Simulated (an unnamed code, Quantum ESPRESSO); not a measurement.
# Bands by layer and vacuum level of the (100) face of zinc-blende InAs (slab In7As8), part 3 of 6

How far below the vacuum do the levels of the (100) face of zinc-blende InAs (slab In7As8) lie, and where along the normal do they sit?

The unnamed code and Quantum ESPRESSO 7.5; DFT, PBEsol, plane-wave PAW, default files, scalar-relativistic (the session's first sound run).

So far, work function, upper face (eV): step 3 (relaxation) 5.82.

## Step 4: Layer-resolved bands, DOS and potential (continued)

Window up to 5.1 eV. Shell moments, by row:

```tsv
element	shell	occupied states an atom	centre of occupied part (eV)	rms width of occupied part (eV)	centre up to the window's top (eV)	rms width up to the window's top (eV)
As	4s	1.596	-9.51	2.482	-7.719	4.934
As	4p	3.586	-2.383	2.202	-0.981	3.053
In	5s	1.09	-5.727	2.648	-2.29	4.776
In	5p	1.675	-4.108	3.712	-0.1075	4.743
In	4d	9.98	-13.95	0.9152	-13.93	1.078
```

The spectra weight each projected shell by its atomic cross section (Dirac–Hartree–Slater) and angular factor, for linear light with the analyser at 10° from the polarisation. Broadening, on top of any smearing of the DOS itself: a Gaussian of 0.35 eV and a Lorentzian of 0.05 eV plus 0.03 times the binding energy (full widths), Fermi edge at 300 K. Each atom is damped by exp[−depth/(λ cos θ)], θ = 60° from the normal, λ from the universal curve. Curves are cut 10 eV under the photon energy, above any shell that the free atom's threshold puts out of reach, or at the lower edge of the window: 11.2 eV at 21.2 eV, 16.4 eV at 60 eV, 16.4 eV at 600 eV, 16.4 eV at 1486.7 eV and 16.4 eV at 8047.8 eV. Dipole terms alone, which is rough above 3 keV; no background, satellites or final-state effects.

Share of each shell in the spectrum's area (%), by photon energy:

```tsv
shell	21.2 eV	60 eV	600 eV	1486.7 eV	8047.8 eV
As 4s	0.1	1.6	4.3	6.2	29.0
As 4p	90.6	0.4	5.9	6.8	8.7
In 5s	0.0	0.3	1.2	1.9	12.0
In 5p	9.2	0.1	0.8	1.3	3.8
In 4d	0.0	97.7	87.9	83.8	46.5
```

Cross sections used, in Mb an electron:

```tsv
shell	21.2 eV	60 eV	600 eV	1486.7 eV	8047.8 eV
As 4s	0.0061	0.085	0.0044	9.1e-4	2.7e-5
As 4p	1.3	0.033	0.0032	5.2e-4	5.3e-6
In 5s	0.0079	0.042	0.0023	5.0e-4	1.9e-5
In 5p	0.37	0.018	0.0011	2.4e-4	4.9e-6
In 4d	-	3.0	0.025	0.0031	1.4e-5
```

Regions along c: top from 25.5 to 31.8 Å, middle from 14.8 to 19.4 Å.

States with weight above 0.08 nearest the zero at (½,0) of the zone, within the window kept, -5.8 to 2.8 eV (levels that the program groups as degenerate share a row):

```tsv
E (eV)	weight, total	weight, top	weight, middle
-2.33	1.00	0.03	0.26
-2.22	2.00	0.30	0.18
-2.01	1.00	0.26	0.02
-1.99	1.00	0.24	0.05
-0.72	2.00	0.91	0.01
-0.53	1.00	0.48	0.00
-0.53	1.00	0.48	0.00
1.81	2.00	0.07	0.80
2.28	1.00	0.04	0.36
2.33	1.00	0.03	0.35
```

States with weight above 0.08 nearest the zero at Γ of the zone, within the window kept, -5.8 to 2.8 eV (levels that the program groups as degenerate share a row):

```tsv
E (eV)	weight, total	weight, top	weight, middle
-1.49	2.00	0.15	0.40
-1.10	2.00	0.24	0.46
-0.84	1.00	0.15	0.21
-0.65	2.00	0.32	0.28
-0.25	2.00	0.27	0.65
0.13	2.00	0.44	0.19
0.19	1.00	0.18	0.17
0.92	2.00	0.77	0.02
0.93	1.00	0.21	0.17
1.61	1.00	0.01	0.53
```

States with weight above 0.08 nearest the zero at (0,½) of the zone, within the window kept, -5.8 to 2.8 eV (levels that the program groups as degenerate share a row):

```tsv
E (eV)	weight, total	weight, top	weight, middle
-1.03	1.00	0.00	0.93
-1.01	1.00	0.00	0.74
-0.87	1.00	0.00	0.03
-0.80	1.00	0.00	0.00
-0.72	1.00	0.00	0.00
-0.64	1.00	0.57	0.03
-0.53	1.00	0.24	0.00
-0.44	1.00	0.12	0.07
-0.30	1.00	0.01	0.06
-0.22	1.00	0.00	0.00
```

States with weight above 0.08 nearest the zero at (½,½) of the zone, within the window kept, -5.8 to 2.8 eV (levels that the program groups as degenerate share a row):

```tsv
E (eV)	weight, total	weight, top	weight, middle
-1.03	1.00	0.00	0.93
-1.01	1.00	0.00	0.74
-0.87	1.00	0.00	0.03
-0.80	1.00	0.00	0.00
-0.72	1.00	0.06	0.00
-0.64	1.00	0.14	0.03
-0.53	1.00	0.00	0.00
-0.44	1.00	0.45	0.07
-0.30	1.00	0.57	0.06
-0.22	1.00	0.97	0.00
```

The largest force component on a free atom is 0.018 eV/Å, so the atoms are at rest for these settings too. At the Fermi level the DOS is 6.71 states/eV a cell, and on the broadened curves As 4p holds 87 % of the total there.

## Step 5: With spin–orbit coupling

This step: DFT, PBEsol, plane-wave PAW, default files, with spin-orbit coupling (unnamed code).

Spin–orbit coupling splits and shifts levels of heavy atoms, so the bands are solved again with spinors.

File input.yaml:

```yaml
crystal:
  lattice:
    - [4.2680965312, 0.0, 0.0]
    - [-4.2680965312, 4.2680965312, 0.0]
    - [0.0, 0.0, 34.126]
  atoms:
    - { symbol: As, position: [0.5, 1.0, 0.8140638244] }
    - { symbol: In, position: [1.0, 0.5, 0.7696729734] }
    - { symbol: As, position: [0.5, 0.5, 0.7233974588] }
    - { symbol: In, position: [1.0, 1.0, 0.6789140731] }
    - { symbol: As, position: [0.5, 1.0, 0.633485511] }
    - { symbol: In, position: [1.0, 0.5, 0.588436969] }
    - { symbol: As, position: [0.5, 0.5, 0.544218484] }
    - { symbol: In, position: [1.0, 1.0, 0.5] }
    - { symbol: As, position: [0.5, 1.0, 0.455781516] }
    - { symbol: In, position: [1.0, 0.5, 0.411563031] }
    - { symbol: As, position: [0.5, 0.5, 0.366514489] }
    - { symbol: In, position: [1.0, 1.0, 0.3210859269] }
    - { symbol: As, position: [0.5, 1.0, 0.2766025412] }
    - { symbol: In, position: [1.0, 0.5, 0.2303270266] }
    - { symbol: As, position: [0.5, 0.5, 0.1859361756] }
kpoints:
  mp_grid: { grid: [12, 12, 1] }
  band_path:
    path:
      - [[0.5, 0.0, 0.0], [0.0, 0.0, 0.0], [0.0, 0.5, 0.0]]
      - [[0.5, 0.5, 0.0], [0.0, 0.0, 0.0], [0.5, -0.5, 0.0]]
    npoints: 15
scf:
  occupations: { method: fermi_dirac, width: 0.05 }
  n_extra_bands: 46
hamiltonian:
  xc: pbesol
  pseudopotentials: { kind: paw_fr }
output:
  forces: true
  write_potential: true
  volumetric_format: []
  fatbands: true
magnetization:
  noncollinear: true
  spin_orbit: true
```

Run with:

```bash
$ dft run input.yaml --threads 8 --pin off --max-ram 22528MiB --backend cpu --events-out ev --progress --plain --runs-dir out
```

Numbers of over 12 decimals in the logs are rounded to 6 here.

Output:

```text
scf.n_extra_bands = 46 over 211 filled bands (N_el = 211.0): the run solves 257 bands
Engine: dft, aarch64-unknown-linux-gnu
Pseudopotentials: kind: paw_fr
Pseudopotential: As, paw_fr, valence charge 15, recommended cutoff 420 eV (normal), As.paw#standard-fr
Pseudopotential: In, paw_fr, valence charge 13, recommended cutoff 420 eV (normal), In.paw#standard-fr
Functional definition: PBEsol
  exchange = pbesol_x
  correlation = pbesol_c
non-collinear run that drives no moment, with spin-orbit: no starting moment large enough to seed its density (crystal.atoms[].spin), no starting occupations that ask for one, no magnetisation constraint and no magnetic field, so the semilocal B_xc is pinned to zero
Crystal: 15 atoms, lattice volume = 621.661 Å³
Basis set: ecut = 420 eV, 12091 PW (Γ), exchange–correlation on 60×90×480 points (8 copies of the dense FFT grid, shifted against one another)
Bands: 257, of which v1, the nominal top of the filled ones, is band 211 counted from 1 (210 counted from 0)
Symmetry: 8 space group operations + 8 with time reversal
Magnetic group: BNS 115.284 (UNI 944), of the structure as read, at distance tolerance 8.5e-5 Å
k-points: 28 of 144
Projection manifold: j_resolved (fully-relativistic pseudo-atomic orbitals)
Non-local potential: As, projectors of the file, l = 0: 2, l = 1: 4, l = 2: 6, l = 3: 2
Non-local potential: In, projectors of the file, l = 0: 2, l = 1: 4, l = 2: 4, l = 3: 4
PAW form: soft (Blöchl's): semilocal exchange-correlation on the pseudo side does not see the compensation charge
PAW frozen core: As, regenerated for the run's functional, and the local potential with it (the file was generated under x = pbe(κ = 0.804, μ = 0.219515), c = pbe(β = 0.066725))
PAW frozen core: In, regenerated for the run's functional, and the local potential with it (the file was generated under x = pbe(κ = 0.804, μ = 0.219515), c = pbe(β = 0.066725))
PAW one-centre angular grid: As, 590 points (default); XC on 64 Gauss nodes
PAW one-centre angular grid: In, 590 points (default); XC on 64 Gauss nodes
Initial density: superposition of atomic densities (neutral atoms: chi_scale 0, normalization atom)
Initial wavefunctions: pseudopotential atomic-orbital guess
Functional: x = pbesol(κ = 0.804, μ = 0.123457), c = pbesol(β = 0.046)
iter 1 solved again at ethr=2.82e-3 eV; its pass at ethr=3.10e-3 eV (dr2=5.95e0 eV) is discarded
SCF iter   1: F=—  HF=-77197.158915 eV  |F-HF|=—  |Δ(HF+E_count)|=         —  Δρ=2.49e-2  dr2=5.94e0  dr2_m=0.00e0 (ungated)  ethr=2.82e-3  |M|=0.00e0 ∫|m|=0.00e0 μB  |m|>n=0.0e0 m-floor=0.0e0 τ_xc=0.0e0  β_m=1.00  ⟨swp⟩=3.4  Hψ=41326  notcnv=0
preconditioner: auto → LDOS  [metal: Δε(μ)=0.029 eV  Ē_g=13.102 eV  σ=0.050 eV  W_gap=0.14  n_scr=144 (ndim 8)  ℏωp=17.0 eV  f_vac=0.305  D(μ)=6.33/eV (n_scr^D=14)  β→1.0]
spin=Noncollinear: LDOS preconditioning applied to the charge; magnetization (m_x, m_y, m_z) channels mix plain (no charge-response kernel on spin).
SCF iter   2: F=—  HF=-77196.432153 eV  |F-HF|=—  |Δ(HF+E_count)|=   7.27e-1  Δρ=1.51e-2  dr2=3.51e0  dr2_m=0.00e0 (ungated)  ethr=2.82e-3  |M|=0.00e0 ∫|m|=0.00e0 μB  |m|>n=0.0e0 m-floor=0.0e0 τ_xc=0.0e0  β_m=0.84  ⟨swp⟩=3.9  Hψ=16683  notcnv=0  defer=518
SCF iter   3: F=—  HF=-77195.471556 eV  |F-HF|=—  |Δ(HF+E_count)|=   9.61e-1  Δρ=3.19e-3  dr2=1.88e-1  dr2_m=0.00e0 (ungated)  ethr=1.66e-3  |M|=0.00e0 ∫|m|=0.00e0 μB  |m|>n=0.0e0 m-floor=0.0e0 τ_xc=0.0e0  β_m=0.77  ⟨swp⟩=3.0  Hψ=12591  notcnv=0  defer=998
SCF iter   4: F=—  HF=-77195.421274 eV  |F-HF|=—  |Δ(HF+E_count)|=   5.03e-2  Δρ=1.02e-3  dr2=4.07e-2  dr2_m=0.00e0 (ungated)  ethr=8.89e-5  |M|=0.00e0 ∫|m|=0.00e0 μB  |m|>n=0.0e0 m-floor=0.0e0 τ_xc=0.0e0  β_m=0.68  ⟨swp⟩=2.8  Hψ=12638  notcnv=0  defer=1002
SCF iter   5: F=—  HF=-77195.415351 eV  |F-HF|=—  |Δ(HF+E_count)|=   5.92e-3  Δρ=5.46e-4  dr2=1.16e-2  dr2_m=0.00e0 (ungated)  ethr=1.93e-5  |M|=0.00e0 ∫|m|=0.00e0 μB  |m|>n=0.0e0 m-floor=0.0e0 τ_xc=0.0e0  β_m=0.62  ⟨swp⟩=2.0  Hψ=12403  notcnv=0  defer=1002
SCF iter   6: F=—  HF=-77195.414139 eV  |F-HF|=—  |Δ(HF+E_count)|=   1.21e-3  Δρ=1.44e-4  dr2=1.17e-3  dr2_m=0.00e0 (ungated)  ethr=5.52e-6  |M|=0.00e0 ∫|m|=0.00e0 μB  |m|>n=0.0e0 m-floor=0.0e0 τ_xc=0.0e0  β_m=0.60  ⟨swp⟩=2.2  Hψ=9281  notcnv=0  defer=1002
SCF iter   7: F=—  HF=-77195.414041 eV  |F-HF|=—  |Δ(HF+E_count)|=   9.79e-5  Δρ=6.26e-5  dr2=6.09e-5  dr2_m=0.00e0 (ungated)  ethr=5.53e-7  |M|=0.00e0 ∫|m|=0.00e0 μB  |m|>n=0.0e0 m-floor=0.0e0 τ_xc=0.0e0  β_m=0.59  ⟨swp⟩=2.0  Hψ=7610  notcnv=0  defer=1002
SCF iter   8: F=—  HF=-77195.414040 eV  |F-HF|=—  |Δ(HF+E_count)|=   9.56e-7  Δρ=2.52e-5  dr2=6.10e-6  dr2_m=0.00e0 (ungated)  ethr=2.88e-8  |M|=0.00e0 ∫|m|=0.00e0 μB  |m|>n=0.0e0 m-floor=0.0e0 τ_xc=0.0e0  β_m=0.67  ⟨swp⟩=2.1  Hψ=12744  notcnv=0  defer=1002
SCF iter   9: F=—  HF=-77195.414043 eV  |F-HF|=—  |Δ(HF+E_count)|=   3.00e-6  Δρ=8.75e-6  dr2=1.06e-6  dr2_m=0.00e0 (ungated)  ethr=2.89e-9  |M|=0.00e0 ∫|m|=0.00e0 μB  |m|>n=0.0e0 m-floor=0.0e0 τ_xc=0.0e0  β_m=0.73  ⟨swp⟩=2.0  Hψ=7727  notcnv=0  defer=1002
SCF iter  10: F=—  HF=-77195.414044 eV  |F-HF|=—  |Δ(HF+E_count)|=   4.90e-7  Δρ=2.98e-6  dr2=1.64e-7  dr2_m=0.00e0 (ungated)  ethr=5.00e-10  |M|=0.00e0 ∫|m|=0.00e0 μB  |m|>n=0.0e0 m-floor=0.0e0 τ_xc=0.0e0  β_m=0.69  ⟨swp⟩=2.0  Hψ=7894  notcnv=0  defer=1002
SCF iter  11: F=-77195.414044 eV  HF=-77195.414044 eV  |F-HF|=7.86e-10  |Δ(HF+E_count)|=   1.08e-8  Δρ=1.07e-6  dr2=1.70e-8  dr2_m=0.00e0 (ungated)  ethr=4.74e-11  |M|=0.00e0 ∫|m|=0.00e0 μB  |m|>n=0.0e0 m-floor=0.0e0 τ_xc=0.0e0  ⟨swp⟩=18.2  Hψ=57115  notcnv=0
SCF 1 converged in 11 iterations: F = -77195.414044 eV  dr2 = 1.70e-8
[...]
NSCF: frozen V_eff on 62 k-points
WARN: pass on a band path, mesh or list of k-points: the 62 k-points are solved 32 at a time at the most, because the 17.60 GiB of host memory that the pass is priced against does not hold them all with the solver's workspace as planned. The pass can take longer, above all where fewer k-points are solved at a time than the run has threads. As a rule a larger memory budget leaves room for more at once. The budget is what a run with no `--max-ram-frac` typed is planned for, 0.8 of the host's memory or its container's limit. More memory there lifts it, and so does a share over 0.88 that is typed (of such a share the budget is ten elevenths): [rest of the remark cut]
```

The job ended after 18 min (8 threads of Arm Neoverse V2, shared host; peak memory 18 GiB).

The run was cut off at the time limit after its SCF cycle had converged; no result of it is taken.

## Step 6: Core levels by total-energy differences

This step: DFT, PBEsol, plane-wave PAW, default files, scalar-relativistic (unnamed code).

XPS shifts tell sites apart. Each chosen atom gets a core hole in a self-consistent pass of its own.

File input.yaml:

```yaml
crystal:
  lattice:
    - [4.2680965312, 0.0, 0.0]
    - [-4.2680965312, 4.2680965312, 0.0]
    - [0.0, 0.0, 34.126]
  atoms:
    - { symbol: As_h, position: [0.5, 1.0, 0.8140638244] }
    - { symbol: In_h, position: [1.0, 0.5, 0.7696729734] }
    - { symbol: As_h, position: [0.5, 0.5, 0.7233974588] }
    - { symbol: In, position: [1.0, 1.0, 0.6789140731] }
    - { symbol: As, position: [0.5, 1.0, 0.633485511] }
    - { symbol: In, position: [1.0, 0.5, 0.588436969] }
    - { symbol: As, position: [0.5, 0.5, 0.544218484] }
    - { symbol: In_h, position: [1.0, 1.0, 0.5] }
    - { symbol: As, position: [0.5, 1.0, 0.455781516] }
    - { symbol: In, position: [1.0, 0.5, 0.411563031] }
    - { symbol: As, position: [0.5, 0.5, 0.366514489] }
    - { symbol: In, position: [1.0, 1.0, 0.3210859269] }
    - { symbol: As, position: [0.5, 1.0, 0.2766025412] }
    - { symbol: In, position: [1.0, 0.5, 0.2303270266] }
    - { symbol: As, position: [0.5, 0.5, 0.1859361756] }
kpoints:
  mp_grid: { grid: [12, 12, 1] }
scf:
  occupations: { method: fermi_dirac, width: 0.05 }
  n_extra_bands: 13
hamiltonian:
  xc: pbesol
  pseudopotentials: { kind: paw }
output:
  forces: true
  write_potential: true
  volumetric_format: []
  core_levels:
    shells: { In_h: "3d", As_h: "3d" }
    counted_from: fermi_level
    add_spin: false
```

Output:

```text
[...]
Crystal: 15 atoms, lattice volume = 621.661 Å³
Basis set: ecut = 420 eV, 12091 PW (Γ), exchange–correlation on 60×90×480 points (8 copies of the dense FFT grid, shifted against one another)
Bands: 119, of which v1, the nominal top of the filled ones, is band 106 counted from 1 (105 counted from 0)
Symmetry: 4 space group operations
[...]
k-points: 49 of 144
[...]
SCF iter   1: F=—  HF=-77181.311326 eV  |F-HF|=—  |Δ(HF+E_count)|=         —  Δρ=4.09e-3  dr2=2.15e-1  ethr=1.77e-3  ⟨swp⟩=6.1  Hψ=23471  notcnv=0  defer=91
[...]
SCF iter   9: F=-77181.250415 eV  HF=-77181.250415 eV  |F-HF|=2.60e-9  |Δ(HF+E_count)|=   1.73e-7  Δρ=1.43e-6  dr2=2.24e-8  ethr=4.74e-11  ⟨swp⟩=16.0  Hψ=43869  notcnv=0
SCF 1 converged in 9 iterations: F = -77181.250415 eV  dr2 = 2.24e-8
[...]
── core hole 1/4: 3d of As_h 0 ──
── 3d of As_h 0: 39.386 eV over the cell without the hole, in 11 iterations ──
── core hole 2/4: 3d of In_h 1 ──
── 3d of In_h 1: 442.699 eV over the cell without the hole, in 12 iterations ──
── core hole 3/4: 3d of As_h 2 ──
── 3d of As_h 2: 40.308 eV over the cell without the hole, in 16 iterations ──
── core hole 4/4: 3d of In_h 7 ──
── 3d of In_h 7: 443.773 eV over the cell without the hole, in 13 iterations ──
SCF converged after 9 iterations
Free energy (F): -77181.250415 eV
[...]
Internal energy: -77181.196438 eV  (E = F + TS)
E sigma→0 (E₀):  -77181.223427 eV
Entropy (-TS):   -0.053977 eV (-3.598 meV/atom)
Fermi energy:    3.001693 eV
[...]
--- Forces (eV/Å), atoms counted from 1 ---
  atom   1  As_h     0.00000000     0.00000000     0.01084676
  atom   2  In_h     0.00000000     0.00000000     0.00445114
  atom   3  As_h     0.00000000     0.00000000    -0.01756437
  atom   4  In       0.00000000     0.00000000    -0.00706287
  atom   5  As       0.00000000     0.00000000     0.00577744
  atom   6  In       0.00000000     0.00000000     0.18721183
  atom   7  As       0.00000000     0.00000000    -0.00592751
  atom   8  In_h     0.00000000     0.00000000    -0.00000003
  atom   9  As       0.00000000     0.00000000     0.00592756
  atom  10  In       0.00000000     0.00000000    -0.18721176
  atom  11  As       0.00000000     0.00000000    -0.00577751
  atom  12  In       0.00000000     0.00000000     0.00706283
  atom  13  As       0.00000000     0.00000000     0.01756450
  atom  14  In       0.00000000     0.00000000    -0.00445120
  atom  15  As       0.00000000     0.00000000    -0.01084679
  max |Σ_I F_I| component: 2.29e-8 eV/Å
--- Band table (eV; the first three rows and the last of 49) ---
  k-point 0: bands = [... 102 lower, 3.1316, 3.1316, 3.1914, 3.9197, 3.9197, 3.9346, 4.6110, 4.7206, ... 9 higher]
  k-point 1: bands = [... 102 lower, 3.0691, 3.1126, 3.1173, 3.6557, 3.9309, 4.2098, 4.7866, 4.7970, ... 9 higher]
  k-point 2: bands = [... 102 lower, 2.9041, 3.0400, 3.0721, 3.3303, 3.9613, 4.4440, 4.7995, 4.9956, ... 9 higher]
  k-point 48: bands = [... 102 lower, 2.4702, 2.5657, 2.7028, 2.7787, 4.0795, 4.3256, 4.3778, 5.0282, ... 9 higher]
--- Core levels from the Fermi level (as output.core_levels.counted_from types it; a hole's nearest image at 4.3 Å) ---
  the holes have no spin, as output.core_levels.add_spin types it
  atom         alike  shell      binding/eV   shift/eV difference/eV images/eV   SCF
  As_h 0           1     3d          39.386     +0.000        39.386         –    11
  In_h 1           1     3d         442.699     +0.000       442.699         –    12
  As_h 2           1     3d          40.308     +0.922        40.308         –    16
  In_h 7           1     3d         443.773     +1.074       443.773         –    13
  the dataset of As_h with a 3d hole: scattering error 0.004 eV; free atom: scalar-relativistic, large and small components
  the two lines of As_h's 3d: 3d3/2 +0.411 eV and 3d5/2 -0.274 eV off its levels, 2 : 3 in strength
  the dataset of In_h with a 3d hole: scattering error 0.003 eV; free atom: scalar-relativistic, large and small components
  the two lines of In_h's 3d: 3d3/2 +4.523 eV and 3d5/2 -3.015 eV off its levels, 2 : 3 in strength
```

It took 6.4 min on 8 threads; peak memory 4.8 GiB.

This step gave:

```yaml
symmetry_operations: 4
```

Each level is the free energy with the hole less that without it. The electron goes to the Fermi level, so the difference is a binding energy from E_F. The hole's nearest image is 4.3 Å away, and the holes carry no spin, so absolute levels are rough.

```tsv
atom	region	shell	level (eV)	shift (eV)	j lines (eV)	doubts
As1	layer 1	3d	39.39	-0.92	39.80 / 39.11	-
In2	layer 2	3d	442.70	-1.07	447.22 / 439.68	-
As3	layer 3	3d	40.31	+0.00	40.72 / 40.03	-
In8	middle	3d	443.77	+0.00	448.30 / 440.76	-
```

Levels of p, d and f shells are means over their two j lines, weighted by degeneracy; the splitting comes from the atom's own solve. Shifts count from the last listed atom of each element.

The As 3d lines of the listed atoms alone (other atoms of the cell aren't counted), as Gaussians 0.5 eV wide, no depth weighting. Table of intensity by As 3d level; read off at these points:

```tsv
As 3d level (eV)	intensity (%)
38.20	0.00693
38.30	0.0466
38.40	0.251
38.50	1.09
38.60	3.79
38.70	10.6
38.80	23.6
38.90	42.1
39.00	60.4
39.10	69.4
39.12	69.6
39.20	64.6
39.30	50.1
39.40	36.5
39.50	33.4
39.60	43.6
39.70	63.3
39.80	84.4
39.90	98.1
39.94	99.9
40.00	98.0
40.10	83.5
40.20	61.1
40.30	41.1
40.40	31.5
40.50	33.6
40.60	41.5
40.70	46.5
40.72	46.6
40.80	43.1
40.90	32.2
41.00	19.3
41.10	9.29
41.20	3.58
41.30	1.11
41.40	0.274
41.50	0.0544
41.60	0.00859
```

The In 3d5/2 lines of the listed atoms alone (other atoms of the cell aren't counted), as Gaussians 0.5 eV wide, no depth weighting. Intensity against In 3d5/2 level; read off at these points:

In 3d5/2 level (eV), intensity (%) and a bar:
```
   438.70          0 
   438.80          0 
   438.90          0 
   439.00          1 
   439.10          2 #
   439.20          7 ##
   439.30         19 ######
   439.40         41 ############
   439.50         69 #####################
   439.60         92 ############################
   439.68        100 ##############################
   439.70        100 ##############################
   439.80         86 ##########################
   439.90         60 ##################
   440.00         33 ##########
   440.10         16 #####
   440.20          8 ###
   440.30         11 ###
   440.40         25 #######
   440.50         48 ##############
   440.60         76 #######################
   440.70         96 #############################
   440.76        100 ##############################
   440.80         98 #############################
   440.90         80 ########################
   441.00         52 ################
   441.10         27 ########
   441.20         11 ###
   441.30          4 #
   441.40          1 
   441.50          0 
   441.60          0 
   441.70          0
```

(Part 3 of 6 ends here.)

[Logs are printed without paths, hosts, clocks, repeated set-up lines and the standing remarks that a program may print on its own settings, such as how far it seeks lower states.]

[Hosts, paths, dates, database ids (printed as entryN), source tags and the programs' standing remarks are cut or masked in the printed files.]

[Maps of the electrostatic potential energy from the unnamed code leave out the sawtooth potential of an applied field or a dipole correction, so their vacuum need not be flat; work functions include it.]
